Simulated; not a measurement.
# CdAg (Pm-3m): phonons and vibrational spectra

Aim: the vibrations of CdAg (Pm-3m), their spectra, and whether the structure is stable.

Method: DFT PBEsol, scalar-relativistic, plane waves, PAW; PAW set soft_1.

## Step 1: Set-up

It takes space group Pm-3m (No. 221, cubic). The conventional cell has a = 3.330 Å, b = 3.330 Å, c = 3.330 Å, α = 90.00°, β = 90.00°, γ = 90.00°. Nearest to Cd lie 8 Ag at 2.88 Å. Nearest to Ag lie 8 Cd at 2.88 Å. Farther neighbours are not listed.

Structure file:

```cif
data_structure
_symmetry_space_group_name_H-M 'Pm-3m'
_symmetry_Int_Tables_number 221
_cell_length_a 3.3300
_cell_length_b 3.3300
_cell_length_c 3.3300
_cell_angle_alpha 90.000
_cell_angle_beta 90.000
_cell_angle_gamma 90.000
_cell_volume 36.93
loop_
_atom_site_label
_atom_site_type_symbol
_atom_site_symmetry_multiplicity
_atom_site_Wyckoff_symbol
_atom_site_fract_x
_atom_site_fract_y
_atom_site_fract_z
_atom_site_occupancy
Cd1 Cd 1 b 0.50000 0.50000 0.50000 1
Ag1 Ag 1 a 0.00000 0.00000 0.00000 1
```

## Step 2: Relaxation

Harmonic phonons are second derivatives at a point where the forces vanish, and they are wanted at zero stress, so atoms and cell are relaxed first.

Contents of input.yaml:

```yaml
crystal:
  lattice:
    - [3.33, 0.0, 0.0]
    - [0.0, 3.33, 0.0]
    - [0.0, 0.0, 3.33]
  atoms:
    - { symbol: Cd, position: [0.5, 0.5, 0.5] }
    - { symbol: Ag, position: [0.0, 0.0, 0.0] }
kpoints:
  mp_grid: { grid: [12, 12, 12] }
hamiltonian:
  xc: pbesol
  pseudopotentials: { kind: paw, paw: { folder: soft_1 }, xc_functional: pbe }
scf:
  occupations: { method: gaussian, width: 0.1 }
output:
  forces: true
  stress: true
  eigenvalues: true
relax:
  adjacent_minimum: "off"
  f_tol: 0.005
  max_steps: 80
  cell: { stress_tol: 0.05 }
```

The run is started by

```
$ dft run input.yaml --threads 4 --pin off --max-ram 10240MiB --backend cpu --events-out ev --progress --plain --runs-dir out
```

Numbers of over 12 decimals in the logs are rounded to 6 here.

Log:

```text
Engine: dft, x86_64-unknown-linux-gnu
Pseudopotentials: kind: paw
Pseudopotential: Cd, paw, valence charge 20, recommended cutoff 420 eV (normal), soft_1/Cd.paw
Pseudopotential: Ag, paw, valence charge 19, recommended cutoff 420 eV (normal), soft_1/Ag.paw
Functional definition: PBEsol
  exchange = pbesol_x
  correlation = pbesol_c
Crystal: 2 atoms, lattice volume = 36.926 Å³
Basis set: ecut = 420 eV, 739 PW (Γ), exchange–correlation on 48×48×48 points (8 copies of the dense FFT grid, shifted against one another)
Bands: 24, of which v1, the nominal top of the filled ones, is band 20 counted from 1 (19 counted from 0)
Symmetry: 48 space group operations
Space group: Pm-3m (ITA 221), of the structure as read, at distance tolerance 3.3e-5 Å
k-points: 84 of 1728
Non-local potential: Cd, projectors of the file, l = 0: 3, l = 1: 2, l = 2: 2, l = 3: 1
Non-local potential: Ag, projectors of the file, l = 0: 3, l = 1: 2, l = 2: 2, l = 3: 1
PAW form: soft (Blöchl's): semilocal exchange-correlation on the pseudo side does not see the compensation charge
PAW frozen core: Cd, regenerated for the run's functional, and the local potential with it (the file was generated under x = pbe(κ = 0.804, μ = 0.219515), c = pbe(β = 0.066725))
PAW frozen core: Ag, regenerated for the run's functional, and the local potential with it (the file was generated under x = pbe(κ = 0.804, μ = 0.219515), c = pbe(β = 0.066725))
PAW one-centre angular grid: Cd, 590 points (default); XC on 64 Gauss nodes
PAW one-centre angular grid: Ag, 590 points (default); XC on 64 Gauss nodes
Initial density: superposition of atomic densities (chi_scale 0.1, normalization cell, long waves kept (reshape's long-wave potential 0.00 eV rms))
Initial wavefunctions: pseudopotential atomic-orbital guess
Functional: x = pbesol(κ = 0.804, μ = 0.123457), c = pbesol(β = 0.046)
SCF iter   1: F=—  HF=-15707.446475 eV  |F-HF|=—  |Δ(HF+E_count)|=         —  Δρ=9.13e-2  dr2=3.65e0  ethr=3.10e-3  ⟨swp⟩=5.0  Hψ=7528  notcnv=0
preconditioner: auto → Kerker (q_TF=auto, 2.753 Å⁻¹)  [metal: Δε(μ)=0.042 eV  Ē_g=12.424 eV  σ=0.100 eV  W_gap=0.23  n_scr=18 (ndim 8)  ℏωp=29.3 eV  f_vac=0.000  D(μ)=0.68/eV (n_scr^D=0)]
SCF iter   2: F=—  HF=-15706.646709 eV  |F-HF|=—  |Δ(HF+E_count)|=   8.00e-1  Δρ=2.37e-2  dr2=2.28e-1  ethr=3.10e-3  ⟨swp⟩=2.1  Hψ=4241  notcnv=0  defer=40
SCF iter   3: F=—  HF=-15706.594333 eV  |F-HF|=—  |Δ(HF+E_count)|=   5.24e-2  Δρ=1.21e-2  dr2=4.77e-2  ethr=5.85e-4  ⟨swp⟩=1.6  Hψ=2711  notcnv=0  defer=40
SCF iter   4: F=—  HF=-15706.588245 eV  |F-HF|=—  |Δ(HF+E_count)|=   6.09e-3  Δρ=2.86e-3  dr2=1.82e-3  ethr=1.22e-4  ⟨swp⟩=2.4  Hψ=3089  notcnv=0  defer=40
SCF iter   5: F=—  HF=-15706.588326 eV  |F-HF|=—  |Δ(HF+E_count)|=   8.13e-5  Δρ=7.19e-4  dr2=9.72e-5  ethr=4.66e-6  ⟨swp⟩=2.2  Hψ=3051  notcnv=0  defer=40
SCF iter   6: F=—  HF=-15706.588348 eV  |F-HF|=—  |Δ(HF+E_count)|=   2.18e-5  Δρ=2.18e-4  dr2=1.35e-5  ethr=2.49e-7  ⟨swp⟩=2.0  Hψ=3217  notcnv=0  defer=40
SCF iter   7: F=—  HF=-15706.588348 eV  |F-HF|=—  |Δ(HF+E_count)|=   7.76e-7  Δρ=3.07e-5  dr2=2.44e-7  ethr=3.45e-8  ⟨swp⟩=2.2  Hψ=2941  notcnv=0  defer=40
SCF iter   8: F=-15706.588348 eV  HF=-15706.588348 eV  |F-HF|=2.15e-9  |Δ(HF+E_count)|=   5.37e-8  Δρ=5.95e-6  dr2=9.97e-9  ethr=2.56e-10  ⟨swp⟩=6.6  Hψ=7930  notcnv=0
SCF 1 converged in 8 iterations: F = -15706.588348 eV  dr2 = 9.97e-9
  greatest PAW one-centre occupation: 1.001 electrons in one spin orbital (limit 2), on the Ag atom at site 1 (counted from 0), in its partial waves of l = 0
relax step   1: F+E_penalty+E_count = -15706.58834848 eV  Δ(F+E_penalty+E_count) = +0.000e0 eV  max|allowed force component| = 2.301e-29 eV/Å  Δτ_max = 0.0000 Å  P = -1.664 GPa  Ω = 36.926 Å³  (8 SCF iters, dr2 threshold 1.00e-7 eV, accepted)
Crystal: 2 atoms, lattice volume = 35.616 Å³
Initial density: handed on by an earlier stage of this run
Initial wavefunctions: those handed on with the density
iter 1 solved again at ethr=1.65e-5 eV; its pass at ethr=3.10e-3 eV (dr2=6.42e-3 eV) is discarded
SCF iter   1: F=—  HF=-15706.590535 eV  |F-HF|=—  |Δ(HF+E_count)|=         —  Δρ=3.76e-3  dr2=6.54e-3  ethr=1.65e-5  ⟨swp⟩=1.0  Hψ=9730  notcnv=0
preconditioner: auto → Kerker (q_TF=auto, 2.770 Å⁻¹)  [metal: Δε(μ)=0.028 eV  Ē_g=13.150 eV  σ=0.100 eV  W_gap=0.16  n_scr=18 (ndim 8)  ℏωp=29.8 eV  f_vac=0.000  D(μ)=0.54/eV (n_scr^D=0)]
SCF iter   2: F=—  HF=-15706.588947 eV  |F-HF|=—  |Δ(HF+E_count)|=   1.59e-3  Δρ=1.43e-3  dr2=8.61e-4  ethr=1.65e-5  ⟨swp⟩=2.0  Hψ=2377  notcnv=0
SCF iter   3: F=—  HF=-15706.588719 eV  |F-HF|=—  |Δ(HF+E_count)|=   2.28e-4  Δρ=6.23e-4  dr2=1.23e-4  ethr=2.21e-6  ⟨swp⟩=1.9  Hψ=2608  notcnv=0
SCF iter   4: F=—  HF=-15706.588723 eV  |F-HF|=—  |Δ(HF+E_count)|=   3.79e-6  Δρ=1.43e-4  dr2=4.15e-6  ethr=3.15e-7  ⟨swp⟩=2.2  Hψ=2728  notcnv=0
SCF iter   5: F=—  HF=-15706.588723 eV  |F-HF|=—  |Δ(HF+E_count)|=   4.31e-7  Δρ=4.60e-5  dr2=6.00e-7  ethr=1.06e-8  ⟨swp⟩=2.0  Hψ=3461  notcnv=0
SCF iter   6: F=-15706.588722 eV  HF=-15706.588722 eV  |F-HF|=2.19e-8  |Δ(HF+E_count)|=   1.52e-7  Δρ=1.36e-5  dr2=7.03e-8  ethr=5.13e-10  ⟨swp⟩=5.0  Hψ=8010  notcnv=0
SCF 2 converged in 6 iterations: F = -15706.588722 eV  dr2 = 7.03e-8
relax step   2: F+E_penalty+E_count = -15706.58872233 eV  Δ(F+E_penalty+E_count) = -3.739e-4 eV  max|allowed force component| = 2.511e-29 eV/Å  Δτ_max = 0.0000 Å  P = +1.814 GPa  Ω = 35.616 Å³  energy of the carried Pulay correction = +4.197e-4 eV  (6 SCF iters, dr2 threshold 2.00e-7 eV, rejected (line search))
Crystal: 2 atoms, lattice volume = 36.288 Å³
iter 1 solved again at ethr=4.19e-6 eV; its pass at ethr=3.10e-3 eV (dr2=1.64e-3 eV) is discarded
SCF iter   1: F=—  HF=-15706.592541 eV  |F-HF|=—  |Δ(HF+E_count)|=         —  Δρ=1.94e-3  dr2=1.79e-3  ethr=4.19e-6  ⟨swp⟩=1.8  Hψ=9768  notcnv=0
preconditioner: auto → Kerker (q_TF=auto, 2.761 Å⁻¹)  [metal: Δε(μ)=0.087 eV  Ē_g=13.053 eV  σ=0.100 eV  W_gap=0.42  n_scr=18 (ndim 8)  ℏωp=29.6 eV  f_vac=0.000  D(μ)=0.53/eV (n_scr^D=0)]
SCF iter   2: F=—  HF=-15706.592113 eV  |F-HF|=—  |Δ(HF+E_count)|=   4.27e-4  Δρ=7.46e-4  dr2=2.39e-4  ethr=4.19e-6  ⟨swp⟩=2.0  Hψ=2404  notcnv=0
SCF iter   3: F=—  HF=-15706.592053 eV  |F-HF|=—  |Δ(HF+E_count)|=   6.08e-5  Δρ=3.26e-4  dr2=3.54e-5  ethr=6.14e-7  ⟨swp⟩=1.5  Hψ=2290  notcnv=0
SCF iter   4: F=—  HF=-15706.592086 eV  |F-HF|=—  |Δ(HF+E_count)|=   3.33e-5  Δρ=7.89e-5  dr2=1.29e-6  ethr=9.08e-8  ⟨swp⟩=2.2  Hψ=2666  notcnv=0
SCF iter   5: F=—  HF=-15706.592074 eV  |F-HF|=—  |Δ(HF+E_count)|=   1.22e-5  Δρ=2.21e-5  dr2=1.55e-7  ethr=3.30e-9  ⟨swp⟩=2.0  Hψ=3501  notcnv=0
SCF iter   6: F=—  HF=-15706.592074 eV  |F-HF|=—  |Δ(HF+E_count)|=   3.62e-8  Δρ=7.36e-6  dr2=2.07e-8  ethr=3.98e-10  ⟨swp⟩=2.0  Hψ=3191  notcnv=0
SCF iter   7: F=—  HF=-15706.592074 eV  |F-HF|=—  |Δ(HF+E_count)|=   1.17e-9  Δρ=1.78e-6  dr2=1.07e-9  ethr=5.32e-11  ⟨swp⟩=2.0  Hψ=2499  notcnv=0
SCF iter   8: F=—  HF=-15706.592074 eV  |F-HF|=—  |Δ(HF+E_count)|=  4.55e-11  Δρ=2.63e-7  dr2=2.53e-11  ethr=2.74e-12  ⟨swp⟩=2.0  Hψ=2488  notcnv=0
SCF iter   9: F=-15706.592074 eV  HF=-15706.592074 eV  |F-HF|=0.00e0  |Δ(HF+E_count)|=  3.64e-12  Δρ=6.74e-8  dr2=2.12e-12  ethr=1.00e-12  ⟨swp⟩=4.8  Hψ=7476  notcnv=0
SCF 3 converged in 9 iterations: F = -15706.592074 eV  dr2 = 2.12e-12
relax step   3: F+E_penalty+E_count = -15706.59207360 eV  Δ(F+E_penalty+E_count) = -3.725e-3 eV  max|allowed force component| = 3.188e-30 eV/Å  Δτ_max = 0.0000 Å  P = -0.073 GPa  Ω = 36.288 Å³  energy of the carried Pulay correction = +2.027e-4 eV  (9 SCF iters, accepted)
[...]
relax step   4: F+E_penalty+E_count = -15706.59208905 eV  Δ(F+E_penalty+E_count) = -1.545e-5 eV  max|allowed force component| = 4.339e-30 eV/Å  Δτ_max = 0.0000 Å  P = +0.003 GPa  Ω = 36.259 Å³  energy of the carried Pulay correction = +2.119e-4 eV  (4 SCF iters, dr2 threshold 1.33e-8 eV, accepted)
Initial wavefunctions: pseudopotential atomic-orbital guess (no wavefunctions were taken with the density)
iter 1 solved again at ethr=2.08e-9 eV; its pass at ethr=3.10e-3 eV (dr2=8.12e-7 eV) is discarded
SCF iter   1: F=—  HF=-15706.591818 eV  |F-HF|=—  |Δ(HF+E_count)|=         —  Δρ=3.81e-5  dr2=1.10e-7  ethr=2.08e-9  ⟨swp⟩=3.9  Hψ=13325  notcnv=0
preconditioner: auto → Kerker (q_TF=auto, 2.762 Å⁻¹)  [metal: Δε(μ)=0.083 eV  Ē_g=13.044 eV  σ=0.100 eV  W_gap=0.40  n_scr=18 (ndim 8)  ℏωp=29.6 eV  f_vac=0.000  D(μ)=0.53/eV (n_scr^D=0)]
SCF iter   2: F=—  HF=-15706.591857 eV  |F-HF|=—  |Δ(HF+E_count)|=   3.98e-5  Δρ=1.74e-5  dr2=2.34e-8  ethr=2.81e-10  ⟨swp⟩=2.3  Hψ=3336  notcnv=0
SCF iter   3: F=—  HF=-15706.591857 eV  |F-HF|=—  |Δ(HF+E_count)|=   1.52e-8  Δρ=6.28e-6  dr2=4.57e-9  ethr=6.00e-11  ⟨swp⟩=2.0  Hψ=3513  notcnv=0
SCF iter   4: F=—  HF=-15706.591857 eV  |F-HF|=—  |Δ(HF+E_count)|=   1.12e-9  Δρ=5.55e-7  dr2=6.14e-11  ethr=1.17e-11  ⟨swp⟩=2.1  Hψ=2763  notcnv=0
SCF iter   5: F=-15706.591857 eV  HF=-15706.591857 eV  |F-HF|=1.09e-11  |Δ(HF+E_count)|=  2.91e-11  Δρ=2.55e-7  dr2=1.51e-11  ethr=1.00e-12  ⟨swp⟩=5.0  Hψ=8073  notcnv=0
SCF 5 converged in 5 iterations: F = -15706.591857 eV  dr2 = 1.51e-11
relax step   5: F+E_penalty+E_count = -15706.59185746 eV  Δ(F+E_penalty+E_count) = +2.316e-4 eV  max|allowed force component| = 5.259e-30 eV/Å  Δτ_max = 0.0000 Å  P = +0.008 GPa  Ω = 36.259 Å³  stress off target by 8.25e-3 GPa  SCF on the basis re-selected at this cell (its energy is not comparable with the rows above)  (5 SCF iters)
basis re-selected at this cell: Δ(F+E_penalty+E_count) = +2.316e-4 eV, ΔP = +0.005 GPa vs the last step (what re-selecting the basis moved, of the pressure what is left beyond the Pulay correction that the steps carried, after the strain that the cell walked since its last selection, with what the two solves' SCF thresholds leave and, on support functions, any second-order correction that the steps lacked; it is no m [...]
SCF converged after 5 iterations
Free energy (F): -15706.591857 eV
Harris-Foulkes:  -15706.591857 eV  (|F-HF|=1.09e-11)
Internal energy: -15706.589210 eV  (E = F + TS)
E sigma→0 (E₀):  -15706.590534 eV
Entropy (-TS):   -0.002648 eV (-1.324 meV/atom)
Fermi energy:    16.942040 eV
--- Per-component energies (eV) ---
  E_band       = -595.901597
  E_kinetic    = 908.275132
  E_local      = -4828.374820  (includes V_loc(G=0)·N_el)
  E_nonlocal   = 155.834025
  E_hartree    = 2309.631632
  E_xc         = -314.732540
  E_vxc        = -398.156624  (∫ρ·V_xc dr)
  E_paw        = -7915.266993  (= ΣΔE_a)
  E_vpaw       = -1052.743158  (= ΣTr[D̂ρ^β])
  E_aug_tail   = 0.000618  (compensation charges beyond the density's cutoff)
  E_ewald      = -6022.620966
  E_core_change = 0.664701  (= ΣΔE_core)
  E_smearing   = -0.002648  (= −TS)
  E_closure    = 0.000000  (closes the sum)
  Σ components = -15706.591857   (vs F -15706.591857, Δ=0.00e0)
--- Forces (eV/Å), atoms counted from 1 ---
  atom   1  Cd     0.00000000     0.00000000     0.00000000
  atom   2  Ag     0.00000000    -0.00000000     0.00000000
  max |Σ_I F_I| component: 1.05e-29 eV/Å
--- Stress (GPa, compression-positive) ---
        0.008255       0.000000      -0.000000
        0.000000       0.008255      -0.000000
       -0.000000      -0.000000       0.008255
  P = ⅓ Tr σ = 0.0083 GPa (0.083 kbar)
--- Band table (eV; the first three rows and the last of 84) ---
  k-point 0: bands = [... 16 lower, 12.6755, 12.6755, 12.6755, 21.9846, 21.9846, 21.9846, 26.7977, 27.9035]
  k-point 1: bands = [... 16 lower, 12.6215, 12.6215, 12.6632, 21.1405, 22.1808, 22.1808, 27.1061, 27.9220]
  k-point 2: bands = [... 16 lower, 12.4798, 12.4798, 12.6293, 19.4753, 22.7471, 22.7471, 27.2578, 27.9791]
  k-point 83: bands = [... 16 lower, 12.9524, 12.9524, 19.4382, 21.1582, 21.1582, 21.1582, 21.3283, 21.3283]
--- Relaxed structure (4 steps of the walk, 3 accepted, 1 SCFs on fresh bases) ---
  F+E_penalty+E_count = -15706.59185746 eV   max|allowed force component| = 5.259e-30 eV/Å   (the final SCF, on the basis selected at the relaxed cell)
  cell:  # Å, volume = 36.2589 Å³
    - [3.309825, 0, 0]
    - [0, 3.309825, 0.0]
    - [0, 0.0, 3.309825]
  atoms:
    - { symbol: Cd, position: [0.5, 0.5, 0.5] }
    - { symbol: Ag, position: [0, 0, 0] }
```

Wall time 3.6 s (4 threads of Intel Xeon Platinum 8488C (Sapphire Rapids), shared host); peak memory 0.46 GiB; 13 s of CPU time.

Relaxation path:

```csv
step,energy less that of the first step (eV),largest force component (eV/Å),pressure (GPa),volume (Å³)
1,0.0000,0.0000,-1.66,36.93
2,-0.0004,0.0000,1.81,35.62
3,-0.0037,0.0000,-0.07,36.29
4,-0.0037,0.0000,0.00,36.26
5*,-0.0035,0.0000,0.01,36.26
```

Relaxation steps marked * repeat the geometry before them on a plane-wave basis chosen anew for their cell, so energy and pressure can jump there. Relaxation step 2 was tried and not accepted.

The run keeps the 48 symmetry operations that it works with, so distortions that break them were not tested.

```csv
"conventional cell, symmetrised",before,after,change
a (Å),3.330,3.310,-0.6 %
b (Å),3.330,3.310,-0.6 %
c (Å),3.330,3.310,-0.6 %
volume (Å³/atom),18.46,18.13,-1.8 %
```

Final coordinates:

```xyz
2
Lattice="3.3098 0.0000 0.0000 0.0000 3.3098 0.0000 0.0000 0.0000 3.3098" Properties=species:S:1:pos:R:3 pbc="T T T"
Cd    1.6549    1.6549    1.6549
Ag    0.0000    0.0000    0.0000
```

This step gave:

- pressure: 0.008255 GPa
- volume per atom: 18.13 Å³
- gap on the k-mesh: 0 eV

In this step the volume went from 18.46 to 18.13 Å³/atom.

## Step 3: Relaxing to small forces for the phonons

Phonons need a cell at rest on their own settings, so the relaxation is repeated with tight tolerances on forces and stress, using the mesh and the filling of the phonon run that follows.

input.yaml, the sections that differ from step 2:

```yaml
crystal:
  lattice:
    - [3.3098252932, 0.0, 0.0]
    - [0.0, 3.3098252932, 0.0]
    - [0.0, 0.0, 3.3098252932]
  atoms:
    - { symbol: Cd, position: [0.5, 0.5, 0.5] }
    - { symbol: Ag, position: [0.0, 0.0, 0.0] }
scf:
  occupations: { method: methfessel_paxton, width: 0.2 }
relax:
  adjacent_minimum: "off"
  f_tol: 0.001
  max_steps: 60
  cell: { stress_tol: 0.01 }
# kpoints, hamiltonian, output: as in step 2
```

Log:

```text
[...]
Crystal: 2 atoms, lattice volume = 36.259 Å³
Basis set: ecut = 420 eV, 739 PW (Γ), exchange–correlation on 48×48×48 points (8 copies of the dense FFT grid, shifted against one another)
Bands: 24, of which v1, the nominal top of the filled ones, is band 20 counted from 1 (19 counted from 0)
Symmetry: 48 space group operations
[...]
k-points: 84 of 1728
[...]
k-point 83: bands = [... 16 lower, 12.9501, 12.9501, 19.4345, 21.1550, 21.1550, 21.1550, 21.3249, 21.3249]
--- Relaxed structure (3 steps of the walk, 2 accepted, 1 SCFs on fresh bases) ---
[...]
cell:  # Å, volume = 36.2639 Å³
    - [3.309976, 0, 0.0]
    - [0, 3.309976, 0.0]
    - [0.0, 0.0, 3.309976]
  atoms:
    - { symbol: Cd, position: [0.5, 0.5, 0.5] }
    - { symbol: Ag, position: [0, 0, 0] }
[key lines of the parts left out:]
SCF converged after 4 iterations
Free energy (F): -15706.590384 eV
Fermi energy:    16.936628 eV
P = ⅓ Tr σ = -0.0001 GPa (-0.001 kbar)
```

Run time: 2.8 s. Hardware: 4 threads; peak memory 0.46 GiB; 9.7 s of CPU time.

Little changed from the start: no atom moved by 0.005 Å and no cell edge by 0.1 %.

Numbers from this step:

- pressure: -8.57e-5 GPa

The forces vanish by symmetry and the pressure is 0.000 GPa, within the tolerances set. The cell now holds 18.13 Å³/atom.

## Step 4: Linear response at the zone centre

The zone centre comes first: it holds the modes that light can see, as far as symmetry allows. No field response is asked, since the mesh shows no gap.

input.yaml, the sections that differ from step 3:

```yaml
crystal:
  lattice:
    - [3.3099760441, 0.0, 0.0]
    - [0.0, 3.3099760441, 0.0]
    - [0.0, 0.0, 3.3099760441]
  atoms:
    - { symbol: Cd, position: [0.5, 0.5, 0.5] }
    - { symbol: Ag, position: [0.0, 0.0, 0.0] }
output:
  eigenvalues: true
phonons:
  method: dfpt
# kpoints, hamiltonian, scf: as in step 3
# relax: removed
```

Log:

```text
[...]
Crystal: 2 atoms, lattice volume = 36.264 Å³
Basis set: ecut = 420 eV, 739 PW (Γ), exchange–correlation on 48×48×48 points (8 copies of the dense FFT grid, shifted against one another)
Bands: 24, of which v1, the nominal top of the filled ones, is band 20 counted from 1 (19 counted from 0)
Symmetry: 48 space group operations
k-points: 196 of 1728 (irreducible under 8 space group operations, time reversal used)
[...]
SCF iter   1: F=—  HF=-15707.460598 eV  |F-HF|=—  |Δ(HF+E_count)|=         —  Δρ=9.27e-2  dr2=3.68e0  ethr=3.10e-3  ⟨swp⟩=4.6  Hψ=17088  notcnv=0
[...]
SCF iter  10: F=-15706.590384 eV  HF=-15706.590384 eV  |F-HF|=1.82e-12  |Δ(HF+E_count)|=  9.09e-12  S|Δr|=    0.00e0  Δρ=1.35e-7  dr2=9.11e-12  ethr=1.00e-12  ⟨swp⟩=6.2  Hψ=19911  notcnv=0
the search or the solves at the SCF's close seem to have found levels that the self-consistency loop had missed (the run counts 2). By its estimate they hold under 1e-12 electrons; where the run keeps them, the occupations were computed again with them
SCF 1 converged in 10 iterations: F = -15706.590384 eV  dr2 = 9.11e-12
[...]
DFPT response loops at Γ: preconditioner auto → Kerker (q_TF=auto, 2.762 Å⁻¹) (partly filled bands, converged f_vac=0.000); β = 1.00, the filter's whole step (`scf.mixing.beta` (0.50) is not read by the response loops under this deck's `scf.mixing.preconditioner`; to damp them name `kerker` or `kerker_dos`, under which they read `scf.mixing.beta`, and type it under 1.00, their step now; both keys bind the ground state too); Broyden in place of MSR1
SCF converged after 10 iterations
[...]
Free energy (F): -15706.590384 eV
[...]
Internal energy: -15706.590937 eV  (E = F + TS)
E sigma→0 (E₀):  -15706.590522 eV
Entropy (-TS):   0.000552 eV (0.276 meV/atom)
Fermi energy:    16.936628 eV
[...]
--- Band table (eV; the first three rows and the last of 196) ---
  k-point 0: bands = [... 16 lower, 12.6732, 12.6732, 12.6732, 21.9813, 21.9813, 21.9813, 26.7931, 27.8996]
  k-point 1: bands = [... 16 lower, 12.6191, 12.6191, 12.6609, 21.1372, 22.1775, 22.1775, 27.1016, 27.9181]
  k-point 2: bands = [... 16 lower, 12.4775, 12.4775, 12.6270, 19.4721, 22.7437, 22.7437, 27.2534, 27.9752]
  k-point 195: bands = [... 16 lower, 12.9501, 12.9501, 19.4345, 21.1550, 21.1550, 21.1550, 21.3249, 21.3249]
--- Phonons (Γ-DFPT): 2 representative perturbations + reference, on 196 of 1728 k-points (Σ response iterations 6) ---
  k mesh reduced under 8 symmetry operations, with k and −k counted as one. Each operation leaves every solved perturbation unchanged. A smaller set is not used because it would not reduce the number of displacements times k-points to solve
  ASR residual: 1.014e-4 → 0.000e0 eV/Å²; symmetrization residual: 2.229e-5 eV/Å²
  ASR residual per site (eV/Å²): 1.01e-4 9.93e-6
  Γ frequencies (cm⁻¹): 0.00 0.00 0.00 135.73 135.73 135.73
  non-analytic LO–TO correction: not included (Born effective charges unavailable; polar crystals: no LO–TO splitting at Γ)
```

It took 7.8 s on 4 threads; peak memory 0.79 GiB.

The column dr2 measures how far the density is from self-consistency, as an energy; F and HF (Harris–Foulkes) agree once it is small.

This step gave:

- sum-rule residual before enforcement: 1.01e-4 eV/Å²
- point group: m-3m
- highest optical mode at the zone centre (no LO-TO term): 135.7 cm⁻¹
- lowest optical zone-centre mode: 135.7 cm⁻¹

Patterns of degenerate modes are one choice out of their space. Modes at Γ, with each element's share of the kinetic energy:

```csv
mode,frequency (cm⁻¹),symmetry,Cd %,Ag %
1,0.0,acoustic,51,49
2,0.0,acoustic,51,49
3,0.0,acoustic,51,49
4,135.7,T1u,49,51
5,135.7,T1u,49,51
6,135.7,T1u,49,51
```

Displacements in mode 5 (135.7 cm⁻¹), the largest set to 1:
```
Cd1  0.00 -0.13 -0.96
Ag2  0.00  0.14  1.00
```

Before it was imposed, the acoustic sum rule was missed by 1.0e-4 eV/Å². Small misses are needed for a sound result but don't prove that mesh and cutoff are converged. The lowest optical mode is real, 136 cm⁻¹.

(Part 1 of 2 ends here.)

[Logs are printed without paths, hosts, clocks, repeated set-up lines and the standing remarks that a program may print on its own settings, such as how far it seeks lower states.]

[Hosts, paths, dates, database ids (printed as entryN), source tags and the programs' standing remarks are cut or masked in the printed files.]
